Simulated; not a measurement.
# Quasiparticle gap of InSe (layers cut from the bulk crystal), part 2 of 2

Wanted: the fundamental gap of InSe (layers cut from the bulk crystal) with a many-body correction, and what it costs.

PBE, then G0W0 on it, plane waves, PAW. Known limits of the many-body steps: not at the basis limit; coarse mesh for a sheet; no spin-orbit coupling.

So far. Step 3 (The PBE band structure): The gap is indirect, with the least direct gap 0.07 eV higher.

### 4. One-shot GW

G0W0 replaces the xc potential by the self-energy, built once from these orbitals. Only a window of levels is corrected, while the sums run over the empty bands that the input names.

This step: G0W0 on PBE, plane waves, PAW.

input.yaml

```yaml
crystal:
  lattice:
    - [4.0332661517, 0.0, 0.0]
    - [-2.0166330758, 3.4929109476, 0.0]
    - [0.0, 0.0, 50.6]
  atoms:
    - { symbol: Se, position: [0.3333333333, 0.6666666667, 0.3646777383] }
    - { symbol: In, position: [0.6666666667, 0.3333333333, 0.3901887342] }
    - { symbol: In, position: [0.6666666667, 0.3333333333, 0.4454208876] }
    - { symbol: Se, position: [0.3333333333, 0.6666666667, 0.4708554273] }
    - { symbol: Se, position: [0.6666666667, 0.3333333333, 0.5291778991] }
    - { symbol: In, position: [0.0, 0.0, 0.5545785117] }
    - { symbol: In, position: [0.0, 0.0, 0.6098095269] }
    - { symbol: Se, position: [0.6666666667, 0.3333333333, 0.6353222617] }
  periodic: [true, true, false]
kpoints:
  mp_grid: { grid: [6, 6, 1] }
hamiltonian:
  xc: pbe
scf:
  occupations: { method: fixed }
  convergence: { dr2_threshold: 1.0e-10 }
gw:
  n_empty_bands: 947
  ecut_chi: 70.0
  qp_bands: [v2, c2]
  qp_kpoints: band_edges
  screening: { model: contour_deformation }
```

The run is started by

```sh
$ dft run input.yaml --threads 3 --pin off --max-ram 92160MiB --backend cuda --events-out ev --progress --plain --runs-dir out --devices 1 --max-vram 13GiB
```

Numbers of over 12 decimals in the logs are rounded to 6 here.

What it wrote:

```text
GPUs: using 1 of 1 available (devices: 1).
[...]
GPU FFT provider: cuFFT
GPU libraries: cuBLAS 13.8.2, cuFFT 12.4.0, cuSOLVER 12.3.4
Crystal: 8 atoms, lattice volume = 712.845 Å³
Basis set: ecut = 420 eV, 13993 PW (Γ)
Bands: 70, of which v1, the nominal top of the filled ones, is band 58 counted from 1 (57 counted from 0)
Symmetry: 6 space group operations
[...]
k-points: 7 of 36 (time reversal used)
[...]
GPU buffer pool allocated for 262440 grid points (all kernels)
[...]
SCF iter   1: F=—  HF=-44271.809390 eV  |F-HF|=—  |Δ(HF+E_count)|=         —  Δρ=1.20e-3  dr2=7.25e-2  ethr=1.77e-3  ⟨swp⟩=6.4  Hψ=1794  notcnv=0  defer=69
[...]
SCF iter  15: F=-44271.801362 eV  HF=-44271.801362 eV  |F-HF|=0.00e0  |Δ(HF+E_count)|=  1.09e-10  Δρ=4.36e-8  dr2=3.06e-11  ethr=1.00e-12  ⟨swp⟩=20.3  Hψ=3196  notcnv=0
SCF 1 converged in 15 iterations: F = -44271.801362 eV  dr2 = 3.06e-11
[...]
the band table was solved once the SCF had ended and its energy, with any forces and stress, was formed, with the checks that follow a solve (2361 applications of the Hamiltonian). They found nothing against the state; the energy, forces and stress were not computed again (output.eigenvalues in the input reference)
[...]
G₀W₀ screening: q 1/7
[... further progress lines ...]
SCF converged after 15 iterations
Free energy (F): -44271.801362 eV
[...]
Internal energy: -44271.801362 eV  (E = F + TS)
E sigma→0 (E₀):  -44271.801362 eV
Fermi energy:    -5.677785 eV
[...]
--- Band table (eV; the first three rows and the last of 7) ---
  k-point 0: bands = [... 54 lower, -6.4078, -6.3559, -6.3559, -5.6915, -4.5948, -3.8821, -3.1677, -3.0947, ... 8 higher]
  k-point 1: bands = [... 54 lower, -6.6897, -6.6009, -6.1433, -5.6778, -3.5629, -3.3197, -2.5209, -2.4393, ... 8 higher]
  k-point 2: bands = [... 54 lower, -7.1649, -7.0430, -6.4197, -6.2625, -3.6528, -3.5203, -3.3304, -3.1617, ... 8 higher]
  k-point 6: bands = [... 54 lower, -7.3822, -7.2602, -7.0696, -6.9049, -3.4910, -3.4041, -2.9002, -2.8605, ... 8 higher]
  ° read free of the cell's end (the report's vacuum.weakly_bound_levels)
--- G₀W₀: contour deformation, 7 samples at zero and on the imaginary axis and 2 off it, 36 q-points, 947 empty bands' worth ---
  eigenvalues of the whole cell's RPA ε∞ on this k-mesh (on a slab, of 1 + 4πα/V) = 1.2839, 3.3744, 3.3744; static W/v taken at q = 0 is 0.433254
  gw.qp_kpoints: band_edges: 6 of 7 stored k-points solved, in 1 pass; an edge of the gap read off the rows below is read off those points alone
    valence top: of the k-points left out ik 5 came nearest to being solved in a further pass, in band 58 (counted from 1, as in the quasiparticle table): it holds the edge there only if its correction is more favourable than any solved in that band by at least 0.922 eV; those differ by 0.177 eV
    conduction bottom: of the k-points left out ik 5 came nearest to being solved in a further pass, in band 59 (counted from 1, as in the quasiparticle table): it holds the edge there only if its correction is more favourable than any solved in that band by at least 1.122 eV; those differ by 0.357 eV
    ik  band        ε_KS         Σx   Σc(E_QP)       V_xc       Z   E_QP_lin       E_QP  E_QP is
     0    57     -6.3559   -17.9434     1.7714   -15.6742  0.7417    -6.8600    -6.8536  root
     0    58     -5.6915   -15.2975     1.0266   -13.8347  0.7490    -6.1318    -6.1277  root
     0    59     -4.5948   -10.3834    -2.7532   -13.4877  0.7741    -4.2418    -4.2437  root
     0    60     -3.8821   -10.6341    -2.9010   -14.0004  0.7602    -3.4234    -3.4169  root
     1    57     -6.1433   -15.5834     1.4302   -13.5852  0.7409    -6.7310    -6.7112  root
     1    58     -5.6778   -16.0733     1.2469   -14.3284  0.7483    -6.1814    -6.1758  root
     1    59     -3.5629   -10.8789    -3.1123   -14.4986  0.7629    -3.0504    -3.0556  root
     1    60     -3.3197   -10.8064    -3.2356   -14.5866  0.7570    -2.7669    -2.7751  root
     2    57     -6.4197   -15.5713     1.4349   -13.5494  0.7413    -7.0175    -7.0067  root
     2    58     -6.2625   -15.6000     1.3471   -13.6848  0.7452    -6.8394    -6.8306  root
     2    59     -3.6528    -7.6528    -3.2907   -11.2463  0.7774    -3.3481    -3.3500  root
     2    60     -3.5203    -9.3522    -3.3035   -13.1068  0.7669    -3.0647    -3.0691  root
     3    57     -6.9362   -15.1159     1.5318   -12.9583  0.7375    -7.5751    -7.5620  root
     3    58     -6.8173   -15.0337     1.4454   -12.9752  0.7416    -7.4424    -7.4304  root
     3    59     -3.9274    -8.7597    -3.2011   -12.3200  0.7756    -3.5658    -3.5682  root
     3    60     -3.8491    -8.6293    -3.1543   -12.1248  0.7728    -3.5056    -3.5079  root
     4    57     -6.1530   -15.7522     1.3876   -13.7960  0.7439    -6.7319    -6.7215  root
     4    58     -6.0266   -16.0821     1.3826   -14.1558  0.7454    -6.5779    -6.5703  root
     4    59     -3.0546   -10.8500    -3.4361   -14.8695  0.7558    -2.4630    -2.4712  root
     4    60     -2.9165   -10.9436    -3.4958   -15.0388  0.7524    -2.3063    -2.3171  root
     6    57     -7.0696   -14.8472     1.4051   -12.7910  0.7453    -7.7340    -7.7207  root
     6    58     -6.9049   -15.4781     1.5238   -13.3415  0.7432    -7.5294    -7.5177  root
     6    59     -3.4910    -7.1473    -3.1792   -10.5523  0.7737    -3.2641    -3.2651  root
     6    60     -3.4041    -7.0168    -3.1717   -10.4014  0.7729    -3.1902    -3.1912  root
```

It took 86 s on 1 × NVIDIA H100 80GB HBM3 (shared by 6 runs) with 3 threads of AMD EPYC 7R13 (Zen 3), shared host; peak memory 4.2 GiB; 2 min of CPU time.

This step gave:

* bands summed: 1005
* plane waves in the screening matrix: 951
* q-points in the mesh: 36
* G0W0 gap on the mesh: 1.884 eV
* k of the valence top: 0, 0, 0
* k of the conduction bottom: 0, 0, 0
* starting gap on the mesh: 1.083 eV
* Z at the valence top: 0.7490
* Z at the conduction bottom: 0.7741
* least direct G0W0 gap on the computed points: 1.884 eV

The gap on the mesh goes from 1.08 eV to 1.88 eV, a correction of +0.80 eV. Between the two edge states, bare exchange in place of the xc potential would open the gap by 4.57 eV, and correlation takes back 3.78 eV. The start differs from the 1.03 eV found before because this mesh misses an edge.

Limits: finite bands, cutoff and mesh; coarse mesh for a sheet; no spin-orbit coupling. v1 is the top filled band, c1 the lowest empty one. Levels before and after the correction, in eV, zero at the valence-band top of each column:

|  | conduction bottom | valence top |
| --- | --- | --- |
| Kohn-Sham | 1.08 | 0.00 |
| G0W0 | 1.88 | 0.00 |

|  | level | occupation | energy (eV) |
| --- | --- | --- | --- |
| Kohn-Sham | Γ v2 | 2 | -0.678 |
| Kohn-Sham | Γ v1 | 2 | -0.014 |
| Kohn-Sham | Γ c1 | 0 | 1.083 |
| Kohn-Sham | Γ c2 | 0 | 1.796 |
| G0W0 | Γ v2 | 2 | -0.726 |
| G0W0 | Γ v1 | 2 | 0.000 |
| G0W0 | Γ c1 | 0 | 1.884 |
| G0W0 | Γ c2 | 0 | 2.711 |

The parts of the quasiparticle energy at the two band edges (eV; QP = start + Σx + Σc − Vxc):

| run | edge | start | Σx | Σc | Vxc | Z | QP |
| --- | --- | --- | --- | --- | --- | --- | --- |
| G0W0 | valence top | -5.69 | -15.30 | 1.03 | -13.83 | 0.75 | -6.13 |
| G0W0 | conduction bottom | -4.59 | -10.38 | -2.75 | -13.49 | 0.77 | -4.24 |

The mesh misses an edge: the PBE gap is 1.08 eV on it and 1.03 eV over path and its own mesh together. Taking the shift of +0.80 eV as rigid gives 1.83 eV for the zone.

### 5. What spin-orbit coupling does to the gap

The many-body steps leave out spin-orbit coupling, so its effect is taken from a two-component run, with twice the bands.

This step: DFT, PBE with spin-orbit coupling, plane waves, PAW.

input.yaml, the sections that differ from step 4:

```yaml
kpoints:
  mp_grid: { grid: [6, 6, 1] }
  band_path:
    path:
      - [0.0, 0.0, 0.0]
      - [0.5, 0.0, 0.0]
      - [0.3333333333, 0.3333333333, 0.0]
      - [0.0666666667, 0.0666666667, 0.0]
    npoints: 1
scf:
  occupations: { method: fermi_dirac, width: 0.02 }
  n_extra_bands: 12
magnetization:
  noncollinear: true
  spin_orbit: true
output:
  eigenvalues: true
  forces: true
  stress: true
# crystal, hamiltonian: as in step 4
# gw: removed
```

What it wrote:

```text
[...]
GPUs: using 1 of 1 available (devices: 1).
[...]
non-collinear run that drives no moment, with spin-orbit: no starting moment large enough to seed its density (crystal.atoms[].spin), no starting occupations that ask for one, no magnetisation constraint and no magnetic field, so the semilocal B_xc is pinned to zero
[...]
GPU FFT provider: cuFFT
GPU libraries: cuBLAS 13.8.2, cuFFT 12.4.0, cuSOLVER 12.3.4
Crystal: 8 atoms, lattice volume = 712.845 Å³
Basis set: ecut = 420 eV, 13993 PW (Γ), exchange–correlation on 54×54×720 points (8 copies of the dense FFT grid, shifted against one another)
Bands: 128, of which v1, the nominal top of the filled ones, is band 116 counted from 1 (115 counted from 0)
Symmetry: 6 space group operations + 6 with time reversal
[...]
k-points: 7 of 36 (time reversal used)
Projection manifold: j_resolved (fully-relativistic pseudo-atomic orbitals)
[...]
GPU buffer pool allocated for 262440 grid points (all kernels)
[...]
SCF iter   1: F=—  HF=-44281.069643 eV  |F-HF|=—  |Δ(HF+E_count)|=         —  Δρ=1.71e-2  dr2=4.00e0  dr2_m=0.00e0 (ungated)  ethr=3.10e-3  |M|=0.00e0 ∫|m|=0.00e0 μB  |m|>n=0.0e0 m-floor=0.0e0 τ_xc=0.0e0  β_m=0.30  ⟨swp⟩=10.7  Hψ=5697  notcnv=0
[...]
spin=Noncollinear: Resta preconditioning applied to the charge; magnetization (m_x, m_y, m_z) channels mix plain (no charge-response kernel on spin).
[...]
site 3: m = (+0.0000, +0.0000, +0.0000) μB, |m| = 0.0000 μB  (R = 1.10 Å)
  site 4: m = (+0.0000, +0.0000, +0.0000) μB, |m| = 0.0000 μB  (R = 1.10 Å)
  site 5: m = (+0.0000, +0.0000, +0.0000) μB, |m| = 0.0000 μB  (R = 1.10 Å)
  site 6: m = (+0.0000, +0.0000, +0.0000) μB, |m| = 0.0000 μB  (R = 1.10 Å)
  site 7: m = (+0.0000, +0.0000, +0.0000) μB, |m| = 0.0000 μB  (R = 1.10 Å)
Free energy (F): -44280.148875 eV
[...]
Internal energy: -44280.148875 eV  (E = F + TS)
E sigma→0 (E₀):  -44280.148875 eV
Fermi energy:    -5.101458 eV
[...]
--- Forces (eV/Å), atoms counted from 1 ---
  atom   1  Se     0.00000000    -0.00000000    -0.07298912
  atom   2  In    -0.00000000     0.00000000    -0.06060924
  atom   3  In    -0.00000000     0.00000000    -0.00934529
  atom   4  Se     0.00000000    -0.00000000    -0.02701376
  atom   5  Se     0.00000000    -0.00000000     0.02342673
  atom   6  In    -0.00000000     0.00000000     0.01295822
  atom   7  In    -0.00000000    -0.00000000     0.06051372
  atom   8  Se     0.00000000     0.00000000     0.07303553
  max |Σ_I F_I| component: 2.32e-5 eV/Å
--- 2D stress c σ (N/m, compression-positive) ---
        2.490509      -0.000000       0.000000
       -0.000000       2.490509       0.000000
        0.000000       0.000000       0.000000
  P = ½ c Tr σ = 2.4905 N/m
--- Band table (eV; the first three rows and the last of 7) ---
  k-point 0: bands = [... 112 lower, -6.2098, -6.2098, -5.6487, -5.6487, -4.5855, -4.5855, -3.8749, -3.8749, ... 8 higher]
  k-point 1: bands = [... 112 lower, -6.1151, -6.1133, -5.6609, -5.6555, -3.5544, -3.5540, -3.3156, -3.3110, ... 8 higher]
  k-point 2: bands = [... 112 lower, -6.4046, -6.3979, -6.2483, -6.2427, -3.6597, -3.6446, -3.5199, -3.5074, ... 8 higher]
  k-point 6: bands = [... 112 lower, -7.1150, -7.0185, -6.9340, -6.8708, -3.5035, -3.4669, -3.4066, -3.3884, ... 8 higher]
[key lines of the parts left out:]
SCF converged after 13 iterations
Magnetization: |M| = 0.0000 μB,  M = (+0.0000, +0.0000, +0.0000) μB
```

Elapsed: 8.9 s, on 1 × NVIDIA H100 80GB HBM3 (shared by 6 runs) with 3 threads; peak memory 1.4 GiB; 13 s of CPU time.

This step gave:

```
gap                             : 1.014 eV
valence top at                  : k = (0.067, 0.067, 0.000)
conduction bottom at            : Γ
least direct gap                : 1.063 eV
cell height                     : 50.60 Å
thickness between outer atoms   : 13.69 Å
ionisation potential (top face) : 5.601 eV
electron affinity (top face)    : 4.587 eV
```

The gap stands −0.02 eV against PBE.

With spin-orbit coupling the PBE gap goes from 1.031 eV to 1.014 eV, a change of −0.017 eV, read at the same corners and edge points and on the mesh. Added to the G0W0 gap, 1.832 eV (1.884 eV on the mesh, less 0.052 eV for edges off it), it gives 1.815 eV.

### 6. Results

```
PBE gap                              : 1.03 eV, indirect
G0W0 gap on the mesh                 : 1.88 eV, from k = Γ to k = Γ
G0W0 gap over the zone (rigid shift) : 1.83 eV
with the spin-orbit change           : 1.81 eV
GW settings                          : 6×6×1 mesh, 947 empty bands, screening to 70 eV
known limits                         : not at the basis limit; coarse mesh for a sheet
```

In words: G0W0 changes the gap by +0.80 eV, from 1.08 eV to 1.88 eV on the mesh. The two states that bound the G0W0 gap shift by −0.44 and +0.35 eV on the run's own scale; in a sheet such absolute shifts are far from their band limit. Z is 0.75 and 0.77 at the edges, as usual for well-defined quasiparticles. The GW step took 86 s, about 12 times the 7.1 s of the PBE step. The run is at finite bands, cutoff and mesh; with a second rung (437 bands and 38 eV gave 1.87 eV, 1005 bands and 70 eV 1.88 eV), a line in one over the bands estimates the limit at 1.89 eV on this mesh. The mesh in the plane is coarse for a sheet; gap and any exciton binding can still move on denser ones.

[Paths, hosts, dates, memory and timing lines, banners, echoed tables and standing remarks are left out of the program output.]

[Logs are printed without paths, hosts, clocks, repeated set-up lines and the standing remarks that a program may print on its own settings, such as how far it seeks lower states.]

[Runs of the session that timed out or met a known fault of the program may be left out.]

[Cells called generated may have been cut or substituted from an entry of the Crystallography Open Database or the Materials Project.]

[Hosts, paths, dates, database ids (printed as entryN), source tags and the programs' standing remarks are cut or masked in the printed files.]
